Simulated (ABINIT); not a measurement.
CsSnI3 (Pm-3m), treated twice.

```cif
data_structure
_symmetry_space_group_name_H-M 'P 1'
_symmetry_Int_Tables_number 1
_cell_length_a 6.2862
_cell_length_b 6.2862
_cell_length_c 6.2862
_cell_angle_alpha 90.000
_cell_angle_beta 90.000
_cell_angle_gamma 90.000
_cell_volume 248.41
loop_
_atom_site_label
_atom_site_type_symbol
_atom_site_fract_x
_atom_site_fract_y
_atom_site_fract_z
_atom_site_occupancy
Cs1 Cs 0.50000 0.50000 0.50000 1
Sn2 Sn 0.00000 0.00000 0.00000 1
I3 I 0.50000 0.00000 0.00000 1
I4 I 0.00000 0.00000 0.50000 1
I5 I 0.00000 0.50000 0.00000 1
```

The cell and positions are those that the Materials Project relaxed with its own functionals (PBE, PBE+U or r2SCAN), kept fixed. Spin-orbit coupling is left out unless a run names it.

The first (ABINIT, G0W0 on PBE, norm-conserving files, 2×2×2 mesh, 195 bands, screening to 87.1 eV, Godby-Needs plasmon pole) moved the gap on the mesh from 0.48 eV to 0.88 eV.

**Question.** What gap does the second give (ABINIT, QSGW on PBE, norm-conserving files, 2×2×2 mesh, 195 bands, screening to 87.1 eV, Godby-Needs plasmon pole, carried to self-consistency)?

1.11 eV, that is +0.23 eV from the first. Updating levels and orbitals weakens the screening, and without vertex terms the gap overshoots.

The 2×2×2 mesh is coarse for this cell, which bears on the long-range parts of exchange and screening.

This is the ideal cubic cell; many perovskites, halides above all, are cubic only on average, and local tilts or off-centring can widen the gap.

Measured cost of this study's runs, whether or not they are used above (ABINIT, PBE, CsSnI3, 5 atoms, cutoff 38 Ha), all on 8 MPI ranks of Intel Xeon Platinum 8488C (Sapphire Rapids), shared host:

| run | k-mesh | bands | screening cutoff | frequencies | runs | wall time |
| --- | --- | --- | --- | --- | --- | --- |
| SCF | 4×4×4 | – | – | – | 1 | 3.3 min |
| states at fixed density | 2×2×2 | 213 | – | – | 1 | 4.5 min |
| screening | 2×2×2 | 195 | 3.2 Ha | plasmon pole | 1 | 2 min |
| G0W0 self-energy | 2×2×2 | 195 | 3.2 Ha | plasmon pole | 1 | 21 s |
| QSGW self-energy, one cycle | 2×2×2 | 195 | 3.2 Ha | plasmon pole | 5 | 5.4 to 6.4 min each |
| screening, one cycle | 2×2×2 | 195 | 3.2 Ha | plasmon pole | 8 | 32 s to 1.9 min each |

Each time is that of one step. Some steps read the files of earlier runs, which need not all be listed here.

[Paths, hosts, dates, memory and timing lines, banners, echoed tables and standing remarks are left out of the program output.]

[Logs are printed without paths, hosts, clocks, repeated set-up lines and the standing remarks that a program may print on its own settings, such as how far it seeks lower states.]

[Runs of the session that timed out or met a known fault of the program may be left out.]

[Hosts, paths, dates, database ids (printed as entryN), source tags and the programs' standing remarks are cut or masked in the printed files.]

[G0W0 gaps are taken among the corrected bands and points alone; a level outside them can change the order at an edge.]

[Where the unnamed code stands beside ABINIT at settings called matched, ABINIT's density can come from a denser mesh and the files from another edition; pairs whose starting gaps differed by over 0.03 eV were left out, so agreement reads better than it is.]
